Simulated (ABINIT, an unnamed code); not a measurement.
# MgTe (F-43m): G0W0 with ABINIT, start to end, part 3 of 3

Aim: the G0W0 gap of MgTe (F-43m) on LDA, step by step.

ABINIT 10.8.3; LDA and many-body steps on it, plane waves. Known limits of the many-body steps: not at the basis limit; exchange with frozen shells missing; no spin-orbit coupling.

So far. Step 4 (Empty states on the mesh, 4×4×4 mesh, 134 bands): On this mesh the gap is 2.177 eV. Step 5 (Screening, 4×4×4 mesh, 122 bands, screening to 176.9 eV): Local fields lower ε∞ by 14 %.

## (6) Self-energy, 4×4×4 mesh, 122 bands, screening to 176.9 eV

The self-energy is evaluated for the states that the input lists, and the levels follow from it, in one-shot runs by the linearised quasiparticle equation.

This step: G0W0 on LDA, plane waves, norm-conserving pseudopotentials.

Contents of run.abi:

```
acell 3*1.0 Angstrom
rprim 
  -0.000000000000 3.231998823900 3.231998823900
  3.231998823900 -0.000000000000 3.231998823900
  3.231998823900 3.231998823900 -0.000000000000
ntypat 2
znucl 12 52
natom 2
typat 1 2
xred 
  0.000000000000 0.000000000000 0.000000000000
  0.750000000000 0.750000000000 0.750000000000
pp_dirpath "pseudos"
pseudos "Mg.upf, Te.upf"
ecut 38
ngkpt 4 4 4
nshiftk 1
shiftk 0 0 0
kptopt 1
chksymbreak 0
istwfk *1
occopt 1
irdwfk 1
optdriver 4
nband 122
gwcalctyp 0
ecutsigx 38
symsigma 1
nkptgw 1
kptgw 
  0.0000000000 0.0000000000 0.0000000000
bdgw 
  11 17
ecuteps 6.5
irdscr 1
ppmodel 1
indata_prefix "in"
outdata_prefix "out"
tmpdata_prefix "tmp"
```

Run with:

```bash
$ OMP_NUM_THREADS=1 mpirun -n 4 abinit run.abi > log
```

Numbers of over 12 decimals in the logs are rounded to 6 here.

Output:

```text
.Version 10.8.3 of ABINIT. v10.8.2 released Aug 2026.

 Symmetries : space group F-4 3 m (#216); Bravais cF (face-center cubic)
[... echo of the input left out ...]
== DATASET  1 ==================================================================
-   mpi_nproc: 4, omp_nthreads: 1 (-1 if OMP is not activated)

--- !DatasetInfo
iteration_state: {dtset: 1, }
dimensions: {natom: 2, nkpt: 8, mband: 122, nsppol: 1, nspinor: 1, nspden: 1, mpw: 5120, }
cutoff_energies: {ecut:  38.0, pawecutdg:  -1.0, }
electrons: {nelect:   2.60000000E+01, charge:   0.00000000E+00, occopt:   1.00000000E+00, tsmear:   1.00000000E-02, }

 SIGMA: Calculation of the GW corrections

 Based on a program developped by R.W. Godby, V. Olevano, G. Onida, and L. Reining.
 Incorporated in ABINIT by V. Olevano, G.-M. Rignanese, and M. Torrent.
.Using double precision arithmetic ; gwpc =  8

[... cell and pseudopotentials left out ...]
--------------------------------------------------------------------------------

 ==== K-mesh for the wavefunctions ====
 Number of points in the irreducible wedge :     8
[... list of points left out ...]
 Together with 24 symmetry operations and time-reversal symmetry
 yields    64 points in the full Brillouin Zone.

 ==== Q-mesh for screening function ====
 Number of points in the irreducible wedge :     8
[... list of points left out ...]
 Together with 24 symmetry operations and time-reversal symmetry
 yields    64 points in the full Brillouin Zone.

 vcoul_init : cutoff-mode = AUXILIARY_FUNCTION
 q-points for optical limit:   1
     1)      0.000010    0.000020    0.000030
 setmesh: FFT mesh size selected  =    48x   48x   48
          total number of points  =       110592

 Number of electrons calculated from density =   26.0000; Expected =   26.0000
 average of density, n =  0.057060
 r_s =    1.6114
 omega_plasma =   23.0421 [eV]

 === KS Band Gaps ===
  >>>> For spin  1
   Minimum direct gap =   2.1769 [eV], located at k-point      :   0.0000  0.0000  0.0000
   Fundamental gap    =   2.1769 [eV], Top of valence bands at :   0.0000  0.0000  0.0000
                                       Bottom of conduction at :   0.0000  0.0000  0.0000
 SIGMA fundamental parameters:
 PLASMON POLE MODEL  1
 number of plane-waves for SigmaX                 5029
 number of plane-waves for SigmaC and W            339
 number of plane-waves for wavefunctions          5029
 number of bands                                   122
 number of independent spin polarizations            1
 number of spinorial components                      1
 number of k-points in IBZ                           8
 number of q-points in IBZ                           8
 number of symmetry operations                      24
 number of k-points in BZ                           64
 number of q-points in BZ                           64
 number of frequencies for dSigma/dE                 9
 frequency step for dSigma/dE [eV]                0.25
 number of omega for Sigma on real axis              0
 max omega for Sigma on real axis  [eV]           0.00
 zcut for avoiding poles [eV]                     0.10

 EPSILON^-1 parameters (SCR file):
 dimension of the eps^-1 matrix on file            339
 dimension of the eps^-1 matrix used               339
 number of plane-waves for wavefunctions          5029
 number of bands                                   122
 number of q-points in IBZ                           8
 number of frequencies                               2
 number of real frequencies                          1
 number of imag frequencies                          1

 matrix elements of self-energy operator (all in [eV])

 Perturbative Calculation

--- !SelfEnergy_ee
iteration_state: {dtset: 1, }
kpoint     : [   0.000,    0.000,    0.000, ]
spin       : 1
KS_gap     :    2.177
QP_gap     :    3.815
Delta_QP_KS:    1.638
data: !SigmaeeData |
     Band     E0 <VxcDFT>   SigX SigC(E0)      Z dSigC/dE  Sig(E)    E-E0       E
       11   1.467 -12.024 -14.958   1.477   0.786  -0.272 -13.170  -1.145   0.322
       12   1.467 -12.024 -14.958   1.477   0.786  -0.272 -13.170  -1.145   0.322
       13   1.467 -12.024 -14.958   1.477   0.786  -0.272 -13.170  -1.145   0.322
       14   3.644  -9.878  -5.995  -3.273   0.807  -0.239  -9.385   0.493   4.137
       15   6.878  -9.214  -4.419  -3.865   0.795  -0.257  -8.475   0.738   7.616
       16   6.878  -9.214  -4.419  -3.865   0.795  -0.257  -8.475   0.738   7.616
       17   6.878  -9.214  -4.419  -3.865   0.795  -0.257  -8.475   0.738   7.616

== END DATASET(S) ==============================================================
================================================================================

 -outvars: echo values of variables after computation  --------
           etotal      0.0000000000E+00
            nband         122
             nkpt           8
          spgroup         216
 [... the other variables as echoed above ...]

 Calculation completed.
```

This step gave:

```
G0W0 gap on the points computed              : 3.815 eV
starting gap on the mesh                     : 2.177 eV
k of the valence top                         : 0, 0, 0
k of the conduction bottom                   : 0, 0, 0
Z at the valence top                         : 0.786
Z at the conduction bottom                   : 0.807
least direct G0W0 gap on the computed points : 3.815 eV
```

The gap on the mesh goes from 2.18 eV to 3.81 eV, a correction of +1.64 eV.

Limits: finite bands, cutoff and mesh; exchange with frozen shells missing; no spin-orbit coupling. v1 is the top filled band, c1 the lowest empty one. Levels before and after the correction, in eV, zero at the valence-band top of each column:

```tsv
	conduction bottom	valence top
Kohn-Sham	2.18	0.00
G0W0	3.81	0.00
```

```tsv
	level	energy (eV)
Kohn-Sham	Γ v3-v1	0.000
Kohn-Sham	Γ c1	2.177
Kohn-Sham	Γ c2-c4	5.411
G0W0	Γ v3-v1	0.000
G0W0	Γ c1	3.815
G0W0	Γ c2-c4	7.294
```

## (8) Results

```yaml
lda_gap: 2.18 eV, direct
g0w0_gap_on_the_mesh: 3.81 eV
gw_settings: 4×4×4 mesh, 122 bands, screening to 176.9 eV, Godby-Needs plasmon pole
known_limits: not at the basis limit; exchange with frozen shells missing; no spin-orbit coupling
```

In words: G0W0 moves the gap on the mesh from 2.18 eV to 3.81 eV (+1.64 eV), with Z of 0.79 and 0.81 at the edges. Local fields lower the RPA ε∞ on this mesh from 7.86 to 6.73. Only 1 of the mesh's irreducible points was corrected, so a valley elsewhere could overtake. Bands and cutoff are finite, so the gap is not at the basis limit. The miss can reach some tenths of an eV and take either sign; the mesh is an error of its own. In the G0W0 run levels were corrected at 1 k point alone, so a gap called «on the mesh» is the least over those, and an edge elsewhere would be missed. The norm-conserving file of at least one element keeps a d shell over frozen s and p shells of the same row. Exchange with those shells is missing from the self-energy, an error of 0.3 to 0.9 eV in cases checked, whose sign depends on which edge lies on those atoms. The many-body steps are scalar-relativistic: spin-orbit coupling is not in them.

[Paths, hosts, dates, memory and timing lines, banners, echoed tables and standing remarks are left out of the program output.]

[Logs are printed without paths, hosts, clocks, repeated set-up lines and the standing remarks that a program may print on its own settings, such as how far it seeks lower states.]

[Runs of the session that timed out or met a known fault of the program may be left out.]

[Hosts, paths, dates, database ids (printed as entryN), source tags and the programs' standing remarks are cut or masked in the printed files.]

[G0W0 gaps are taken among the corrected bands and points alone; a level outside them can change the order at an edge.]

[Where the unnamed code stands beside ABINIT at settings called matched, ABINIT's density can come from a denser mesh and the files from another edition; pairs whose starting gaps differed by over 0.03 eV were left out, so agreement reads better than it is.]
